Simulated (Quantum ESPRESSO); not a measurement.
# AlAs under uniaxial strain along [110]

How do the gap, the valleys and the masses of AlAs change under stress along [110]? The cell was relaxed beforehand at this level; its volume lies 3.6 % over that of the starting entry.

Main program and level: Quantum ESPRESSO 7.5; DFT PBE, scalar-relativistic, plane waves, PseudoDojo norm-conserving pseudopotentials, table sr-pbe-0.4.1-standard.

Report form: the programs' logs are mostly left out.

### 1. Starting point

It takes space group F-43m (No. 216, cubic). Conventional cell: a = 5.727 Å, b = 5.727 Å, c = 5.727 Å, α = 90.00°, β = 90.00°, γ = 90.00°. Nearest to Al lie 4 As at 2.48 Å. Nearest to As lie 4 Al at 2.48 Å. Farther neighbours are not listed.

### 2. Ground state

The ground state of the cell from which the strained cells are made.

File scf.in:

```
&control
   calculation = 'scf'
   prefix = 'x'
   outdir = './tmp'
   pseudo_dir = './pseudo'
   tprnfor = .true.
   tstress = .true.
/
&system
   ibrav = 0
   nat = 2
   ntyp = 2
   ecutwfc = 84.0
   occupations = 'fixed'
   nbnd = 11
/
&electrons
   conv_thr = 1.0d-12
   mixing_beta = 0.7
   electron_maxstep = 100
/
ATOMIC_SPECIES
 Al     26.9815  Al.upf
 As     74.9216  As.upf
CELL_PARAMETERS angstrom
     0.000000000    2.863733927    2.863733927
     2.863733927    0.000000000    2.863733927
     2.863733927    2.863733927    0.000000000
ATOMIC_POSITIONS crystal
 Al     0.000000000   0.000000000   0.000000000
 As     0.750000000   0.750000000   0.750000000
K_POINTS automatic
 6 6 6 0 0 0
```

On the command line:

```console
> OMP_NUM_THREADS=1 mpirun -n 4 pw.x -nk 4 -in scf.in > scf.out
```

Elapsed: 4.4 s, on 4 MPI ranks of Arm Neoverse V2, shared host; peak memory 0.08 GiB.

This step gave:

```
free energy                  : -2950.2564 eV
energy per atom              : -1475.1282 eV
volume per atom              : 23.49 Å³
pressure                     : 0.02700 GPa
gap on the ground-state mesh : 1.495 eV
```

At this level the gap is 1.50 eV on the k-mesh of the self-consistent run, which can miss the band edges.

### 3. Cell, strain +0 %

The unstrained member of the series.

File relax.in:

```
&control
   calculation = 'relax'
   prefix = 'x'
   outdir = './tmp'
   pseudo_dir = './pseudo'
   tprnfor = .true.
   tstress = .true.
   forc_conv_thr = 1.5d-04
   etot_conv_thr = 1.0d-06
   nstep = 40
/
&system
   ibrav = 0
   nat = 2
   ntyp = 2
   ecutwfc = 84.0
   occupations = 'smearing'
   smearing = 'gaussian'
   degauss = 0.001
/
&electrons
   conv_thr = 1.0d-10
   mixing_beta = 0.7
   electron_maxstep = 100
/
&ions
/
ATOMIC_SPECIES
 Al     26.9815  Al.upf
 As     74.9216  As.upf
CELL_PARAMETERS angstrom
    -0.000143187    2.863877114    2.864115758
     2.863877114   -0.000143187    2.864115758
     2.863733927    2.863733927    0.000000000
ATOMIC_POSITIONS crystal
 Al     0.000000000   0.000000000   0.000000000
 As     0.750000000   0.750000000   0.750000000
K_POINTS automatic
 6 6 6 0 0 0
```

On the command line:

```console
> OMP_NUM_THREADS=1 mpirun -n 4 pw.x -nk 4 -in relax.in > relax.out
```

Run time: 11 s. Hardware: 4 MPI ranks; peak memory 0.08 GiB.

No atom moved by 0.005 Å in the relaxation.

The pressure is 0.01 GPa.

### 4. Band edges, strain +0 %

Central differences along 13 directions give the curvature at each extremum. Two step lengths are used, which the caption names.

File bands.in:

```
&control
  verbosity = 'high'
   calculation = 'bands'
   prefix = 'x'
   outdir = './tmp'
   pseudo_dir = './pseudo'
/
&system
  nbnd = 17
   ibrav = 0
   nat = 2
   ntyp = 2
   ecutwfc = 84.0
   occupations = 'smearing'
   smearing = 'gaussian'
   degauss = 0.001
/
&electrons
  diago_full_acc = .true.
  diago_thr_init = 1.0d-9
   conv_thr = 1.0d-10
   mixing_beta = 0.7
   electron_maxstep = 100
/
ATOMIC_SPECIES
 Al     26.9815  Al.upf
 As     74.9216  As.upf
CELL_PARAMETERS angstrom
    -0.000143187    2.863877114    2.864115758
     2.863877114   -0.000143187    2.864115758
     2.863733927    2.863733927    0.000000000
ATOMIC_POSITIONS crystal
 Al     0.000000000   0.000000000   0.000000000
 As     0.750000000   0.750000000   0.750000000
K_POINTS crystal
 212
   0.000000000 -0.500000000 -0.500000000 1
  -0.000000912 -0.481767992 -0.481768904 1
   0.018232008 -0.500000912 -0.481768904 1
   0.018233527 -0.481766473 -0.500000000 1
   0.012891332 -0.487108668 -0.474217336 1
  -0.012892621 -0.487107379 -0.500000000 1
   0.012892406 -0.474214973 -0.487108668 1
  -0.012893695 -0.500001074 -0.487108668 1
      [... 204 more points cut here ...]
```

On the command line:

```console
> OMP_NUM_THREADS=1 mpirun -n 4 pw.x -nk 4 -in bands.in > bands.out
```

The job ended after 38 s (4 MPI ranks; peak memory 0.08 GiB; 2.5 min of CPU time).

Principal masses from central differences at 0.008 and 0.03 1/Å; none where several bands meet, where no mass tensor could be fitted or where the gap at the point is too small for a parabola; 0.04 and 0.08 1/Å away from Γ, extrapolated to zero step, since the plane-wave count jumps with k; further search points (duplicates, points on the flank of a listed extremum, points without a mass tensor) are left out. Band extrema:

| band | point | k1 | k2 | k3 | valleys in the zone | degeneracy | E - E_VBM (eV) | direct gap there (eV) | m1 (m_e) | m2 (m_e) | m3 (m_e) | DOS mass of one valley (m_e) | conductivity mass (m_e) | non-parabolicity (1/eV) |
| --- | --- | --- | --- | --- | --- | --- | --- | --- | --- | --- | --- | --- | --- | --- |
| conduction | (0,-0.5,0.5) | 0 | -0.5 | 0.5 | 3 | 1 | 1.495 | 3.59 | 0.243 | 0.243 | 0.895 | 0.375 | 0.321 | - |
| conduction | Γ | 0 | 0 | 0 | 1 | 1 | 1.769 | 1.769 | 0.102 | 0.102 | 0.103 | 0.102 | 0.102 | 0.69 |
| valence | Γ | 0 | 0 | 0 | 1 | 3 | 0 | 1.769 | - | - | - | - | - | - |

The gap is 1.495 eV. Spin–orbit coupling, left out, would remix the top valence bands.

### 5. Cell, strain -0.5 %

The strain along the axis is imposed. The two axes across it are adjusted in a few runs until their stresses vanish, with the ions relaxed where symmetry leaves them free; the last run is shown.

The cell differs from the one that the last finished run ended in (c 4.050 → 4.030 Å).

Changes to relax.in since step 3:

```diff
@@ -31,5 +31,5 @@
 CELL_PARAMETERS angstrom
-    -0.000143187    2.863877114    2.864115758
-     2.863877114   -0.000143187    2.864115758
-     2.863733927    2.863733927    0.000000000
+    -0.007494015    2.856909273    2.870842063
+     2.856909273   -0.007494015    2.870842063
+     2.849415257    2.849415257    0.000000000
 ATOMIC_POSITIONS crystal
```

On the command line:

```console
> OMP_NUM_THREADS=1 mpirun -n 4 pw.x -nk 4 -in relax.in > relax.out
```

It took 27 s on 4 MPI ranks; peak memory 0.1 GiB; 1.8 min of CPU time.

Hardly anything moved in the relaxation; the energy changed by under 0.2 meV an atom.

With a free strain of +0.02 % and +0.25 %, built into this cell, the stress on the free axes is gone.

### 6. Band edges, strain -0.5 %

File bands.in:

```
&control
  verbosity = 'high'
   calculation = 'bands'
   prefix = 'x'
   outdir = './tmp'
   pseudo_dir = './pseudo'
/
&system
  nbnd = 17
   ibrav = 0
   nat = 2
   ntyp = 2
   ecutwfc = 84.0
   occupations = 'smearing'
   smearing = 'gaussian'
   degauss = 0.001
/
&electrons
  diago_full_acc = .true.
  diago_thr_init = 1.0d-9
   conv_thr = 1.0d-10
   mixing_beta = 0.7
   electron_maxstep = 100
/
ATOMIC_SPECIES
 Al     26.9815  Al.upf
 As     74.9216  As.upf
CELL_PARAMETERS angstrom
    -0.007494015    2.856909273    2.870842063
     2.856909273   -0.007494015    2.870842063
     2.849415257    2.849415257    0.000000000
ATOMIC_POSITIONS crystal
 Al     0.000369956   0.000369956  -0.000369956
 As     0.749630044   0.749630044   0.750369956
K_POINTS crystal
 212
   0.000000000  0.500000000  0.500000000 1
  -0.000047708  0.518187649  0.518139941 1
   0.018187649  0.499952292  0.518139941 1
   0.018276348  0.518276348  0.500000000 1
   0.012826875  0.512826875  0.525653750 1
  -0.012894345  0.512894345  0.500000000 1
   0.012889595  0.525783940  0.512826875 1
  -0.012957065  0.499937280  0.512826875 1
      [... 204 more points cut here ...]
```

On the command line:

```console
> OMP_NUM_THREADS=1 mpirun -n 4 pw.x -nk 4 -in bands.in > bands.out
```

It took 38 s on 4 MPI ranks; peak memory 0.1 GiB.

Principal masses from central differences at 0.008 and 0.03 1/Å; none where several bands meet, where no mass tensor could be fitted or where the gap at the point is too small for a parabola; 0.04 and 0.08 1/Å away from Γ, extrapolated to zero step, since the plane-wave count jumps with k; none for the valence maximum, since another band lies close below it and the curvature changes within a few kT or between the two step lengths. Band extrema:

| band | point | k1 | k2 | k3 | valleys in the zone | degeneracy | E - E_VBM (eV) | direct gap there (eV) | m1 (m_e) | m2 (m_e) | m3 (m_e) | DOS mass of one valley (m_e) | conductivity mass (m_e) | non-parabolicity (1/eV) |
| --- | --- | --- | --- | --- | --- | --- | --- | --- | --- | --- | --- | --- | --- | --- |
| conduction | (0,0.5,0.5) | 0 | 0.5 | 0.5 | 2 | 1 | 1.454 | 3.594 | 0.243 | 0.244 | 0.894 | 0.376 | 0.321 | - |
| conduction | (0.5,0.5,0) | 0.5 | 0.5 | 0 | 1 | 1 | 1.476 | 3.554 | 0.225 | 0.259 | 0.885 | 0.372 | 0.318 | - |
| conduction | Γ | 0 | 0 | 0 | 1 | 1 | 1.759 | 1.759 | 0.101 | 0.104 | 0.105 | 0.103 | 0.103 | 0.68 |
| valence | Γ | 0 | 0 | 0 | 1 | 1 | 0 | 1.759 | - | - | - | - | - | - |

The gap is 1.454 eV, -40 meV against the first member of the series.

### 7. Cell, strain +0.5 %

The cell differs from the one that the last finished run ended in (c 4.030 → 4.070 Å, α 60.2 → 59.8°, β 60.2 → 59.8°).

Changes to relax.in since step 5:

```diff
@@ -31,5 +31,5 @@
 CELL_PARAMETERS angstrom
-    -0.007494015    2.856909273    2.870842063
-     2.856909273   -0.007494015    2.870842063
-     2.849415257    2.849415257    0.000000000
+     0.007236031    2.870816566    2.857655243
+     2.870816566    0.007236031    2.857655243
+     2.878052597    2.878052597    0.000000000
 ATOMIC_POSITIONS crystal
```

On the command line:

```console
> OMP_NUM_THREADS=1 mpirun -n 4 pw.x -nk 4 -in relax.in > relax.out
```

It took 28 s on 4 MPI ranks; peak memory 0.1 GiB.

Hardly anything moved in the relaxation; the energy changed by under 0.2 meV an atom.

With a free strain of -0.01 % and -0.21 %, built into this cell, the stress on the free axes is gone.

### 8. Band edges, strain +0.5 %

File bands.in:

```
&control
  verbosity = 'high'
   calculation = 'bands'
   prefix = 'x'
   outdir = './tmp'
   pseudo_dir = './pseudo'
/
&system
  nbnd = 17
   ibrav = 0
   nat = 2
   ntyp = 2
   ecutwfc = 84.0
   occupations = 'smearing'
   smearing = 'gaussian'
   degauss = 0.001
/
&electrons
  diago_full_acc = .true.
  diago_thr_init = 1.0d-9
   conv_thr = 1.0d-10
   mixing_beta = 0.7
   electron_maxstep = 100
/
ATOMIC_SPECIES
 Al     26.9815  Al.upf
 As     74.9216  As.upf
CELL_PARAMETERS angstrom
     0.007236031    2.870816566    2.857655243
     2.870816566    0.007236031    2.857655243
     2.878052597    2.878052597    0.000000000
ATOMIC_POSITIONS crystal
 Al    -0.000354693  -0.000354693   0.000354693
 As     0.750354693   0.750354693   0.749645307
K_POINTS crystal
 212
   0.000000000  0.500000000  0.500000000 1
   0.000046066  0.518276186  0.518322252 1
   0.018276186  0.500046066  0.518322252 1
   0.018192398  0.518192398  0.500000000 1
   0.012955789  0.512955789  0.525911577 1
  -0.012890641  0.512890641  0.500000000 1
   0.012896542  0.525787183  0.512955789 1
  -0.012831395  0.500059247  0.512955789 1
      [... 204 more points cut here ...]
```

On the command line:

```console
> OMP_NUM_THREADS=1 mpirun -n 4 pw.x -nk 4 -in bands.in > bands.out
```

Elapsed: 41 s, on 4 MPI ranks; peak memory 0.1 GiB; 2.7 min of CPU time.

Principal masses from central differences at 0.008 and 0.03 1/Å; none where several bands meet, where no mass tensor could be fitted or where the gap at the point is too small for a parabola; 0.04 and 0.08 1/Å away from Γ, extrapolated to zero step, since the plane-wave count jumps with k; none for the valence maximum, since another band lies close below it and the curvature changes within a few kT or between the two step lengths. Band extrema:

| band | point | k1 | k2 | k3 | valleys in the zone | degeneracy | E - E_VBM (eV) | direct gap there (eV) | m1 (m_e) | m2 (m_e) | m3 (m_e) | DOS mass of one valley (m_e) | conductivity mass (m_e) | non-parabolicity (1/eV) |
| --- | --- | --- | --- | --- | --- | --- | --- | --- | --- | --- | --- | --- | --- | --- |
| conduction | (0,0.5,0.5) | 0 | 0.5 | 0.5 | 2 | 1 | 1.492 | 3.586 | 0.242 | 0.243 | 0.896 | 0.375 | 0.32 | - |
| conduction | (0.5,0.5,0) | 0.5 | 0.5 | 0 | 1 | 1 | 1.469 | 3.564 | 0.229 | 0.263 | 0.904 | 0.379 | 0.324 | - |
| conduction | Γ | 0 | 0 | 0 | 1 | 1 | 1.734 | 1.734 | 0.1 | 0.101 | 0.103 | 0.102 | 0.102 | 0.69 |
| valence | Γ | 0 | 0 | 0 | 1 | 1 | 0 | 1.734 | - | - | - | - | - | - |

The gap is 1.469 eV, -26 meV against the first member of the series.

### 9. Cell, strain -1 %

The cell differs from the one that the last finished run ended in (c 4.070 → 4.009 Å, α 59.8 → 60.3°, β 59.8 → 60.3°; other edges change by under 0.2 %).

Changes to relax.in since step 7:

```diff
@@ -31,5 +31,5 @@
 CELL_PARAMETERS angstrom
-     0.007236031    2.870816566    2.857655243
-     2.870816566    0.007236031    2.857655243
-     2.878052597    2.878052597    0.000000000
+    -0.014647639    2.849744227    2.877367460
+     2.849744227   -0.014647639    2.877367460
+     2.835096588    2.835096588    0.000000000
 ATOMIC_POSITIONS crystal
```

On the command line:

```console
> OMP_NUM_THREADS=1 mpirun -n 4 pw.x -nk 4 -in relax.in > relax.out
```

Elapsed: 31 s, on 4 MPI ranks; peak memory 0.1 GiB.

No atom moved by 0.005 Å in the relaxation.

With a free strain of +0.02 % and +0.48 %, built into this cell, the stress on the free axes is gone.

### 10. Band edges, strain -1 %

File bands.in:

```
&control
  verbosity = 'high'
   calculation = 'bands'
   prefix = 'x'
   outdir = './tmp'
   pseudo_dir = './pseudo'
/
&system
  nbnd = 17
   ibrav = 0
   nat = 2
   ntyp = 2
   ecutwfc = 84.0
   occupations = 'smearing'
   smearing = 'gaussian'
   degauss = 0.001
/
&electrons
  diago_full_acc = .true.
  diago_thr_init = 1.0d-9
   conv_thr = 1.0d-10
   mixing_beta = 0.7
   electron_maxstep = 100
/
ATOMIC_SPECIES
 Al     26.9815  Al.upf
 As     74.9216  As.upf
CELL_PARAMETERS angstrom
    -0.014647639    2.849744227    2.877367460
     2.849744227   -0.014647639    2.877367460
     2.835096588    2.835096588    0.000000000
ATOMIC_POSITIONS crystal
 Al     0.000726021   0.000726021  -0.000726021
 As     0.749273979   0.749273979   0.750726021
K_POINTS crystal
 212
   0.000000000  0.500000000  0.500000000 1
  -0.000093250  0.518142035  0.518048785 1
   0.018142035  0.499906750  0.518048785 1
   0.018317890  0.518317890  0.500000000 1
   0.012762419  0.512762419  0.525524837 1
  -0.012894294  0.512894294  0.500000000 1
   0.012886767  0.525781060  0.512762419 1
  -0.013018642  0.499875652  0.512762419 1
      [... 204 more points cut here ...]
```

On the command line:

```console
> OMP_NUM_THREADS=1 mpirun -n 4 pw.x -nk 4 -in bands.in > bands.out
```

Wall time 38 s (4 MPI ranks); peak memory 0.1 GiB; 2.5 min of CPU time.

Principal masses from central differences at 0.008 and 0.03 1/Å; none where several bands meet, where no mass tensor could be fitted or where the gap at the point is too small for a parabola; 0.04 and 0.08 1/Å away from Γ, extrapolated to zero step, since the plane-wave count jumps with k. Band extrema:

| band | point | k1 | k2 | k3 | valleys in the zone | degeneracy | E - E_VBM (eV) | direct gap there (eV) | m1 (m_e) | m2 (m_e) | m3 (m_e) | DOS mass of one valley (m_e) | conductivity mass (m_e) | non-parabolicity (1/eV) |
| --- | --- | --- | --- | --- | --- | --- | --- | --- | --- | --- | --- | --- | --- | --- |
| conduction | (0,0.5,0.5) | 0 | 0.5 | 0.5 | 2 | 1 | 1.413 | 3.598 | 0.243 | 0.245 | 0.893 | 0.376 | 0.322 | - |
| conduction | (0.5,0.5,0) | 0.5 | 0.5 | 0 | 1 | 1 | 1.453 | 3.516 | 0.211 | 0.276 | 0.875 | 0.371 | 0.315 | - |
| conduction | Γ | 0 | 0 | 0 | 1 | 1 | 1.748 | 1.748 | 0.101 | 0.105 | 0.107 | 0.104 | 0.104 | 0.68 |
| valence | Γ | 0 | 0 | 0 | 1 | 1 | 0 | 1.748 | 0.0904 | 0.504 | 5.28 | 0.622 | 0.227 | 8.7 |

The gap is 1.413 eV, -82 meV against the first member of the series.

### 11. Cell, strain +1 %

The cell differs from the one that the last finished run ended in (c 4.009 → 4.090 Å, α 60.3 → 59.7°, β 60.3 → 59.7°; other edges change by under 0.2 %).

Changes to relax.in since step 9:

```diff
@@ -31,5 +31,5 @@
 CELL_PARAMETERS angstrom
-    -0.014647639    2.849744227    2.877367460
-     2.849744227   -0.014647639    2.877367460
-     2.835096588    2.835096588    0.000000000
+     0.014464442    2.877906824    2.850958098
+     2.877906824    0.014464442    2.850958098
+     2.892371266    2.892371266    0.000000000
 ATOMIC_POSITIONS crystal
```

On the command line:

```console
> OMP_NUM_THREADS=1 mpirun -n 4 pw.x -nk 4 -in relax.in > relax.out
```

It took 30 s on 4 MPI ranks; peak memory 0.1 GiB; 2 min of CPU time.

With a free strain of -0.01 % and -0.45 %, built into this cell, the stress on the free axes is gone.

### 12. Band edges, strain +1 %

File bands.in:

```
&control
  verbosity = 'high'
   calculation = 'bands'
   prefix = 'x'
   outdir = './tmp'
   pseudo_dir = './pseudo'
/
&system
  nbnd = 17
   ibrav = 0
   nat = 2
   ntyp = 2
   ecutwfc = 84.0
   occupations = 'smearing'
   smearing = 'gaussian'
   degauss = 0.001
/
&electrons
  diago_full_acc = .true.
  diago_thr_init = 1.0d-9
   conv_thr = 1.0d-10
   mixing_beta = 0.7
   electron_maxstep = 100
/
ATOMIC_SPECIES
 Al     26.9815  Al.upf
 As     74.9216  As.upf
CELL_PARAMETERS angstrom
     0.014464442    2.877906824    2.850958098
     2.877906824    0.014464442    2.850958098
     2.892371266    2.892371266    0.000000000
ATOMIC_POSITIONS crystal
 Al    -0.000706439  -0.000706439   0.000706439
 As     0.750706439   0.750706439   0.749293561
K_POINTS crystal
 212
   0.000000000  0.500000000  0.500000000 1
   0.000092084  0.518321324  0.518413407 1
   0.018321324  0.500092083  0.518413407 1
   0.018149763  0.518149763  0.500000000 1
   0.013020245  0.513020245  0.526040490 1
  -0.012890019  0.512890019  0.500000000 1
   0.012898933  0.525788953  0.513020245 1
  -0.012768708  0.500121312  0.513020245 1
      [... 204 more points cut here ...]
```

On the command line:

```console
> OMP_NUM_THREADS=1 mpirun -n 4 pw.x -nk 4 -in bands.in > bands.out
```

Wall time 41 s (4 MPI ranks); peak memory 0.1 GiB; 2.7 min of CPU time.

Principal masses from central differences at 0.008 and 0.03 1/Å; none where several bands meet, where no mass tensor could be fitted or where the gap at the point is too small for a parabola; 0.04 and 0.08 1/Å away from Γ, extrapolated to zero step, since the plane-wave count jumps with k; none for the valence maximum, since another band lies close below it and the curvature changes within a few kT or between the two step lengths. Band extrema:

| band | point | k1 | k2 | k3 | valleys in the zone | degeneracy | E - E_VBM (eV) | direct gap there (eV) | m1 (m_e) | m2 (m_e) | m3 (m_e) | DOS mass of one valley (m_e) | conductivity mass (m_e) | non-parabolicity (1/eV) |
| --- | --- | --- | --- | --- | --- | --- | --- | --- | --- | --- | --- | --- | --- | --- |
| conduction | (0,0.5,0.5) | 0 | 0.5 | 0.5 | 2 | 1 | 1.489 | 3.581 | 0.241 | 0.243 | 0.896 | 0.374 | 0.32 | - |
| conduction | (0.5,0.5,0) | 0.5 | 0.5 | 0 | 1 | 1 | 1.439 | 3.536 | 0.217 | 0.288 | 0.912 | 0.385 | 0.327 | - |
| conduction | Γ | 0 | 0 | 0 | 1 | 1 | 1.697 | 1.697 | 0.098 | 0.1 | 0.104 | 0.101 | 0.101 | 0.7 |
| valence | Γ | 0 | 0 | 0 | 1 | 1 | 0 | 1.697 | - | - | - | - | - | - |

The gap is 1.439 eV, -56 meV against the first member of the series.

### 13. Cell, strain -1.5 %

The cell differs from the one that the last finished run ended in (c 4.090 → 3.989 Å, α 59.7 → 60.5°, β 59.7 → 60.5°; other edges change by under 0.2 %).

Changes to relax.in since step 11:

```diff
@@ -31,5 +31,5 @@
 CELL_PARAMETERS angstrom
-     0.014464442    2.877906824    2.850958098
-     2.877906824    0.014464442    2.850958098
-     2.892371266    2.892371266    0.000000000
+    -0.021962413    2.842740331    2.883785076
+     2.842740331   -0.021962413    2.883785076
+     2.820777918    2.820777918    0.000000000
 ATOMIC_POSITIONS crystal
```

On the command line:

```console
> OMP_NUM_THREADS=1 mpirun -n 4 pw.x -nk 4 -in relax.in > relax.out
```

It took 32 s on 4 MPI ranks; peak memory 0.1 GiB.

With a free strain of +0.03 % and +0.70 %, built into this cell, the stress on the free axes is gone.

(Part 1 of 2 ends here.)

[Launcher and loader lines and one remark on files are left out of these logs.]

[Logs are printed without paths, hosts, clocks, repeated set-up lines and the standing remarks that a program may print on its own settings, such as how far it seeks lower states.]

[Hosts, paths, dates, database ids (printed as entryN), source tags and the programs' standing remarks are cut or masked in the printed files.]
